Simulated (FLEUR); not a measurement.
**ErP: which magnetic order is lowest**

Does ErP prefer parallel or opposed moments?

Main program and level: FLEUR MaX-R8.1; PBE with U = 6.7 eV, J = 0.7 eV on Er f; all-electron FLAPW, Dirac cores, scalar-relativistic bands.

### 1. Set-up

Symmetry: Fm-3m, No. 225, cubic system. Conventional cell: a = 5.602 Å, b = 5.602 Å, c = 5.602 Å, α = 90.00°, β = 90.00°, γ = 90.00°. Nearest to Er lie 6 P at 2.80 Å. P has 6 Er at 2.80 Å nearest. Farther neighbours are not listed.

The cell comes from a database of computed structures and need not be the stable phase.

### 2. Run 1 (ferro +)

The parallel start comes first: it shows whether parallel moments hold. A Hubbard U acts on the open shell, since semilocal functionals spread its electrons too much.

The file n_mmp_mat seeds the f occupations with whole cubic orbitals by Hund's first rule, so that the U acts from the first pass. inpgen writes inp.xml from crystal.txt; cutoffs, mixing, functional, smearing and local orbitals are then set in the file. The k list default-1 (kpts.xml, not shown) is a Γ-centred 8×8×8 mesh; where the ranks do not divide the number of points, some are split in two of half the weight.

Contents of inp.xml:

```
<?xml version="1.0" encoding="UTF-8" standalone="no"?>
<fleurInput fleurInputVersion="0.39">
   <comment>
      ErP
   </comment>
   <calculationSetup>
      <cutoffs Kmax="3.68" Gmax="11.0" GmaxXC="11.0" numbands="0"/>
      <scfLoop itmax="130" minDistance="0.0001" maxIterBroyd="15" imix="Anderson" alpha="0.05" precondParam="0.0" spinf="2.0" sdNocoIR="T"/>
      <coreElectrons ctail="T" frcor="F" kcrel="0" coretail_lmax="0"/>
      <xcFunctional name="pbe" relativisticCorrections="F"/>
      <magnetism jspins="2"/>
      <soc l_soc="F" theta="0.0" phi="0.0" spav="F"/>
      <expertModes spex="0" secvar="F"/>
      <geometryOptimization l_f="F" forcealpha="1.0" forcemix="BFGS" epsdisp="0.00001" epsforce="0.00001"/>
      <ldaU l_linMix="F" mixParam="0.05" spinf="1.0"/>
   </calculationSetup>
   <cell>
      <bzIntegration valenceElectrons="27.0" mode="hist" fermiSmearingEnergy="0.00293995">
         <kPointListSelection listName="default-1"/>
         <xi:include xmlns:xi="http://www.w3.org/2001/XInclude" href="kpts.xml"> </xi:include>
      </bzIntegration>
      <xi:include xmlns:xi="http://www.w3.org/2001/XInclude" href="sym.xml"> </xi:include>
      <bulkLattice scale="1.0">
         <bravaisMatrix>
            <row-1>    0.0000000000000000     5.2931794116418232     5.2931794116418232</row-1>
            <row-2>    5.2931794116418232     0.0000000000000000     5.2931794116418232</row-2>
            <row-3>    5.2931794116418232     5.2931794116418232     0.0000000000000000</row-3>
         </bravaisMatrix>
      </bulkLattice>
   </cell>
   <atomSpecies>
      <species name="Erbium (Er3.000" element="Er" atomicNumber="68">
         <mtSphere radius="2.8" gridPoints="925" logIncrement="0.014"/>
         <atomicCutoffs lmax="10" lnonsphr="8"/>
         <electronConfig flipSpins="F">
            <coreConfig>(1s1/2) (2s1/2) (2p1/2) (2p3/2) (3s1/2) (3p1/2) (3p3/2) (4s1/2) (3d3/2) (3d5/2) (4p1/2) (4p3/2) (4d3/2) (4d5/2)</coreConfig>
            <valenceConfig>(5s1/2) (5p1/2) (5p3/2) (6s1/2) (4f5/2) (4f7/2)</valenceConfig>
            <stateOccupation state="(4f5/2)" spinUp="3.0" spinDown="2.1428571428571"/>
            <stateOccupation state="(4f7/2)" spinUp="4.0" spinDown="2.8571428571429"/>
         </electronConfig>
         <energyParameters s="6" p="6" d="5" f="4"/>
         <ldaU l="3" U="6.7" J="0.7" l_amf="F"/>
         <lo type="SCLO" l="0" n="5" eDeriv="0"/>
         <lo type="SCLO" l="1" n="5" eDeriv="0"/>
      </species>
      <species name="Phosphorous (P)" element="P" atomicNumber="15">
         <mtSphere radius="2.04" gridPoints="675" logIncrement="0.017"/>
         <atomicCutoffs lmax="8" lnonsphr="6"/>
         <electronConfig flipSpins="F">
            <coreConfig>(1s1/2) (2s1/2) (2p1/2) (2p3/2)</coreConfig>
            <valenceConfig>(3s1/2) (3p1/2) (3p3/2)</valenceConfig>
            <stateOccupation state="(3p1/2)" spinUp="0.500000" spinDown="0.500000"/>
            <stateOccupation state="(3p3/2)" spinUp="1.000000" spinDown="1.000000"/>
         </electronConfig>
         <energyParameters s="3" p="3" d="3" f="4"/>
      </species>
   </atomSpecies>
   <atomGroups>
      <atomGroup species="Erbium (Er3.000">
         <relPos label="                   1">.0000000000 .0000000000 .0000000000</relPos>
         <force calculate="T" relaxXYZ="TTT"/>
      </atomGroup>
      <atomGroup species="Phosphorous (P)">
         <relPos label="                   2">1.000/2.000 1.000/2.000 1.000/2.000</relPos>
         <force calculate="T" relaxXYZ="TTT"/>
      </atomGroup>
   </atomGroups>
   <output dos="F" band="F" slice="F">
      <bandDOS minEnergy="-.5*Htr" maxEnergy="0.5*Htr" sigma="0.015" storeEVData="T"/>
      <plotting iplot="0" polar="F">
         <plot TwoD="T" vec1="  1.0  0.0  0.0" vec2="  0.0  1.0  0.0" vec3="  0.0  0.0  1.0" zero="  0.0  0.0  0.0" file="plot"/>
      </plotting>
      <moessbauerParams electricFieldGradient="F" isomerShift="F" coreHyperfine="F" valenceHyperfine="F"/>
   </output>
</fleurInput>
```

Contents of crystal.txt:

```
ErP
&input film=F cartesian=F /
0.00000000000  2.80102991790  2.80102991790
2.80102991790  0.00000000000  2.80102991790
2.80102991790  2.80102991790  0.00000000000
1.8897261246
1.0 1.0 1.0

2
68 0.00000000000  0.00000000000  0.00000000000 : 3.000
15 0.50000000000  0.50000000000  0.50000000000

&kpt div1=8 div2=8 div3=8 gamma=T /
```

Launch:

```
> OMP_NUM_THREADS=1 inpgen -f crystal.txt > inpgen.log  # inp.xml is then edited as shown
> OMP_NUM_THREADS=1 mpirun -n 4 fleur_MPI > fleur.log
```

The program printed:

```text
Welcome to FLEUR        (www.flapw.de)
      MaX-Release 8.1          (www.max-centre.eu)

 ========== k-point set info ==========
 Selected k-point list: default-1
 k-point list type: mesh
 0 x 0 x 0
 Number of k points: 32

 ------------Calculation Setup---------------------------
 Number of MPI-tasks      :            4
 Number of PE/node        :            4
 Number of OMP-threads    :            1
 k-points in parallel     :            4
 pe's per k-point         :            1
 No of k-point loops      :            8
 Eigenvalue solver        :       lapack
 Number of basis functions:          274
 Approximate size of matrices (H+S) per k-point:         0.001 GB
 --------------------------------------------------------
 Iteration:     1   Distance:      62.89870743 me/bohr^3
 Iteration:     2   Distance:      49.89075130 me/bohr^3
 Iteration:     3   Distance:      46.62996357 me/bohr^3
 Iteration:     4   Distance:      77.12974908 me/bohr^3
 Iteration:     5   Distance:      28.89088410 me/bohr^3
 Iteration:     6   Distance:      41.91503816 me/bohr^3
 Iteration:     7   Distance:       5.40713810 me/bohr^3
 Iteration:     8   Distance:       5.78998350 me/bohr^3
 Iteration:     9   Distance:       4.57253325 me/bohr^3
 Iteration:    10   Distance:       4.08297565 me/bohr^3
 Iteration:    11   Distance:       3.51820267 me/bohr^3
 Iteration:    12   Distance:       3.18966327 me/bohr^3
 Iteration:    13   Distance:       2.80436679 me/bohr^3
 Iteration:    14   Distance:       2.63744272 me/bohr^3
 Iteration:    15   Distance:       2.80265509 me/bohr^3
 Iteration:    16   Distance:       2.64792801 me/bohr^3
 Iteration:    17   Distance:       1.61496807 me/bohr^3
 Iteration:    18   Distance:       1.33076686 me/bohr^3
 Iteration:    19   Distance:       0.75391702 me/bohr^3
 Iteration:    20   Distance:       0.12314901 me/bohr^3
 Iteration:    21   Distance:       0.12425214 me/bohr^3
 Iteration:    22   Distance:       0.02372386 me/bohr^3
 Iteration:    23   Distance:       0.00819758 me/bohr^3
 Iteration:    24   Distance:       0.00165980 me/bohr^3
 Iteration:    25   Distance:       0.00046395 me/bohr^3
 Iteration:    26   Distance:       0.00036692 me/bohr^3
 Iteration:    27   Distance:       0.00009881 me/bohr^3

 ********************************************************************
 Run finished successfully
 Stop message:
   all done
 ********************************************************************

--- out.xml (last complete iteration) ---
<iteration numberForCurrentRun="   27" overallNumber="   27">
         [... left out ...]
         <bandgap value="0.0077177517" units="eV"/>
         <sumValenceSingleParticleEnergies value="-5.0300879680" units="Htr"/>
         <FermiEnergy value="0.2824400626" units="Htr"/>
         <valenceDensity>
            <mtCharges spin="1">
               <mtCharge atomType="1" total="11.6028507" s="1.1041545" p="3.0571493" d="0.4414310" f="6.9947223"/>
               <mtCharge atomType="2" total="1.4657363" s="0.5632914" p="0.8909707" d="0.0103967" f="0.0008754"/>
            </mtCharges>
            <mtCharges spin="2">
               <mtCharge atomType="1" total="8.6201429" s="1.1009802" p="3.0496340" d="0.4019406" f="4.0622120"/>
               <mtCharge atomType="2" total="1.4780399" s="0.5656740" p="0.9023069" d="0.0090945" f="0.0007842"/>
            </mtCharges>
            <spinDependentCharge spin="1" total="14.9929375" interstitial="1.9243505" mtSpheres="13.0685871"/>
            <spinDependentCharge spin="2" total="12.0070625" interstitial="1.9088796" mtSpheres="10.0981829"/>
            <totalCharge value="27.0000000000"/>
         </valenceDensity>
         [... left out ...]
         <allElectronCharges>
            <spinDependentCharge spin="1" total="42.9929375" interstitial="1.9247496" mtSpheres="41.0681880"/>
            <spinDependentCharge spin="2" total="40.0070625" interstitial="1.9092791" mtSpheres="38.0977834"/>
            <totalCharge value="82.9999999884"/>
         </allElectronCharges>
         <magneticMomentsInMTSpheres units="muBohr">
            <globalMagMoment atomType="1" vec="0.00000   0.00000   2.98271"/>
            <localMagMoment atomType="1" vec="0.00000   0.00000   2.98271"/>
            <globalMagMoment atomType="2" vec="0.00000   0.00000  -0.01230"/>
            <localMagMoment atomType="2" vec="0.00000   0.00000  -0.01230"/>
         </magneticMomentsInMTSpheres>
         <moessbauerParams unitsHFF="kG" unitsIS="e/bohr^3" unitsEFG="Htr/bohr^2">
         </moessbauerParams>
         <totalEnergy value="   -13441.9270615842" units="Htr">
            <sumOfEigenvalues value="    -8222.3343053080">
               <coreElectrons value="-8217.3042173400"/>
               <valenceElectrons value="-5.0300879680"/>
            </sumOfEigenvalues>
            <densityCoulombPotentialIntegral value="-22630.3967886349"/>
            <densityEffectivePotentialIntegral value="-23025.5939246076"/>
            <chargeDenXCDenIntegral value="-302.5003872973"/>
            <FockExchangeEnergyValence value="0.0000000000"/>
            <FockExchangeEnergyCore value="0.0000000000"/>
            <atomTypeDependentContributions atomType="1">
               <electronNucleiInteractionDifferentMTs value="16186.2732585467"/>
               <MadelungTerm value="-30.5077530462"/>
            </atomTypeDependentContributions>
            <atomTypeDependentContributions atomType="2">
               <electronNucleiInteractionDifferentMTs value="402.9816440112"/>
               <MadelungTerm value="-8.9296890587"/>
            </atomTypeDependentContributions>
            <dftUCorrection value="-1.2044453937"/>
            <tkbTimesEntropy value="0.0001553890"/>
            <freeEnergy value="-13441.9272169732"/>
            <extrapolationTo0K value="-13441.9271392787"/>
         </totalEnergy>
         <ldaUDensityMatrix>
            <densityMatrixFor spin="1" atomType="1" uIndex="1" l="3" U="6.70000000" J="0.70000000">
               (+1.00020,+0.00000) (+0.00000,+0.00000) (+0.00000,+0.00000) (+0.00000,+0.00000) (+0.00185,+0.00000) (+0.00000,+0.00000) (+0.00000,+0.00000)
               (+0.00000,+0.00000) (+0.99709,+0.00000) (+0.00000,+0.00000) (+0.00000,+0.00000) (+0.00000,+0.00000) (+0.00073,+0.00000) (+0.00000,+0.00000)
               (+0.00000,+0.00000) (+0.00000,+0.00000) (+0.99925,+0.00000) (+0.00000,+0.00000) (+0.00000,+0.00000) (+0.00000,+0.00000) (+0.00185,+0.00000)
               (+0.00000,+0.00000) (+0.00000,+0.00000) (+0.00000,+0.00000) (+1.00163,+0.00000) (+0.00000,+0.00000) (+0.00000,+0.00000) (+0.00000,+0.00000)
               (+0.00185,+0.00000) (+0.00000,+0.00000) (+0.00000,+0.00000) (+0.00000,+0.00000) (+0.99925,+0.00000) (+0.00000,+0.00000) (+0.00000,+0.00000)
               (+0.00000,+0.00000) (+0.00073,+0.00000) (+0.00000,+0.00000) (+0.00000,+0.00000) (+0.00000,+0.00000) (+0.99709,+0.00000) (+0.00000,+0.00000)
               (+0.00000,+0.00000) (+0.00000,+0.00000) (+0.00185,+0.00000) (+0.00000,+0.00000) (+0.00000,+0.00000) (+0.00000,+0.00000) (+1.00020,+0.00000)
            </densityMatrixFor>
            <densityMatrixFor spin="2" atomType="1" uIndex="1" l="3" U="6.70000000" J="0.70000000">
               (+0.38995,+0.00000) (+0.00000,+0.00000) (+0.00000,+0.00000) (+0.00000,+0.00000) (-0.47013,+0.00000) (+0.00000,+0.00000) (+0.00000,+0.00000)
               (+0.00000,+0.00000) (+0.99555,+0.00000) (+0.00000,+0.00000) (+0.00000,+0.00000) (+0.00000,+0.00000) (+0.00133,+0.00000) (+0.00000,+0.00000)
               (+0.00000,+0.00000) (+0.00000,+0.00000) (+0.63272,+0.00000) (+0.00000,+0.00000) (+0.00000,+0.00000) (+0.00000,+0.00000) (-0.47013,+0.00000)
               (+0.00000,+0.00000) (+0.00000,+0.00000) (+0.00000,+0.00000) (+0.02579,+0.00000) (+0.00000,+0.00000) (+0.00000,+0.00000) (+0.00000,+0.00000)
               (-0.47013,+0.00000) (+0.00000,+0.00000) (+0.00000,+0.00000) (+0.00000,+0.00000) (+0.63272,+0.00000) (+0.00000,+0.00000) (+0.00000,+0.00000)
               (+0.00000,+0.00000) (+0.00133,+0.00000) (+0.00000,+0.00000) (+0.00000,+0.00000) (+0.00000,+0.00000) (+0.99555,+0.00000) (+0.00000,+0.00000)
               (+0.00000,+0.00000) (+0.00000,+0.00000) (-0.47013,+0.00000) (+0.00000,+0.00000) (+0.00000,+0.00000) (+0.00000,+0.00000) (+0.38995,+0.00000)
            </densityMatrixFor>
         </ldaUDensityMatrix>
         <ldaUDensityMatrixConvergence>
            <distance spin="1" distance="0.000000"/>
            <distance spin="2" distance="0.000005"/>
         </ldaUDensityMatrixConvergence>
         <densityConvergence units="me/bohr^3">
            <chargeDensity spin="1" distance="0.0000120324"/>
            <chargeDensity spin="2" distance="0.0000969861"/>
            <overallChargeDensity distance="0.0000988128"/>
            <spinDensity distance="0.0000966343"/>
         </densityConvergence>
      </iteration>
```

The job ended after 19 s (4 MPI ranks of Arm Neoverse V2, shared host; peak memory 0.22 GiB).

Numbers from this step:

```
free energy                                                       : -365773.4734 eV
program's band gap on this mesh (in a metal only a level spacing) : 0.007718 eV
magnetization                                                     : 2.986 μB
final state                                                       : ferromagnetic
largest moment                                                    : 2.983 μB
```

After 27 cycles the largest moment stands at 2.98 μB.

(Part 1 of 3 ends here.)

[Logs and program files are shortened in this print: banners, set-up blocks, solver, clock and traceback lines can be left out without a mark of their own.]

[Logs are printed without paths, hosts, clocks, repeated set-up lines and the standing remarks that a program may print on its own settings, such as how far it seeks lower states.]

[Hosts, paths, dates, database ids (printed as entryN), source tags and the programs' standing remarks are cut or masked in the printed files.]

[Where a cell is said to come from a database of computed structures, the database is the Materials Project.]
